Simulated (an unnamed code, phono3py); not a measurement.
## Heat carried by phonons in SrCl2 (Fm-3m)

It takes space group Fm-3m (No. 225, cubic). The conventional cell has a = 7.182 Å, b = 7.182 Å, c = 7.182 Å, α = 90.00°, β = 90.00°, γ = 90.00°. Sr has 8 Cl at 3.11 Å nearest. Cl has 4 Sr at 3.11 Å nearest. Farther neighbours and most contacts between anions are not listed.

```xyz
3
Lattice="0.0000 3.5909 3.5909 3.5909 0.0000 3.5909 3.5909 3.5909 0.0000" Properties=species:S:1:pos:R:3 pbc="T T T"
Sr    0.0000    0.0000    0.0000
Cl    1.7955    1.7955    1.7955
Cl    5.3864    5.3864    5.3864
```

```yaml
method: DFT RPBE, scalar-relativistic, plane waves, PAW; PAW set soft_1
program: unnamed code
settings_of_one_run: cutoff 420 eV, 4×4×4 k-mesh, fixed occupations, search for lower states off, third order supercell 2×2×2, pair cutoff 3.741 Å, distances inside cutoff 2, atoms in the supercell 24, q-mesh of the transport sums 15×15×15, isotopes natural, dipole term asked on, 4×4×4 q-mesh, PAW set soft 1
cost: 8 runs, 8.1 min in all on 8 threads of Arm Neoverse N1, shared host (the runs of this entry)
notes: The program’s warnings: phonon interpolation lacks quadrupole term and rigid motions undeclared. The first rung (24 atoms, cutoff 3.26 Å) gave 1.31 W/(m K) by relaxation time for 0.69 times the cost of the last; short cutoffs miss scattering channels and can err either way, and the meshes changed too. A measured thermal conductivity near room temperature is 2.3 W/m/K (arXiv:1611.05481); the calculated 1.22 W/m/K differs by -47 %. The relaxed cell is 9 % larger in volume than the database cell, which softens most phonons and usually lowers κ; no run here tested that. Missing scattering can’t explain a value that is too low; the supercell, the cutoff, the meshes, the functional and the use of 0 K frequencies can. The conductivities include the coherence part between close branches; the shares for grains, isotopes, branches and paths are of the relaxation-time populations alone. Cubic couplings among atoms farther apart than the pair cutoff are dropped, and neither the cutoff nor the q-mesh was shown to be converged here.
highest_frequency: 206.5 cm⁻¹
debye_temperature_from_the_second_moment: 228 K
kappa_at_300_k_relaxation_time: 1.207 W/m/K
kappa_at_300_k_full_solution: 1.223 W/m/K
mean_free_path_at_half_of_kappa: 2.52 nm
share_of_kappa_above_the_three_lowest_branches: 0.273
```

The lattice of SrCl2 conducts 1.22 W/(m K) at 300 K by RPBE (mean over directions, full solution). The full solution lies +1 % from the relaxation-time value at 300 K, so the relaxation-time approximation serves here.

[Logs are printed without paths, hosts, clocks, repeated set-up lines and the standing remarks that a program may print on its own settings, such as how far it seeks lower states.]

[Hosts, paths, dates, database ids (printed as entryN), source tags and the programs' standing remarks are cut or masked in the printed files.]

[A step with changed settings may run another functional than the one named; its input shows which.]
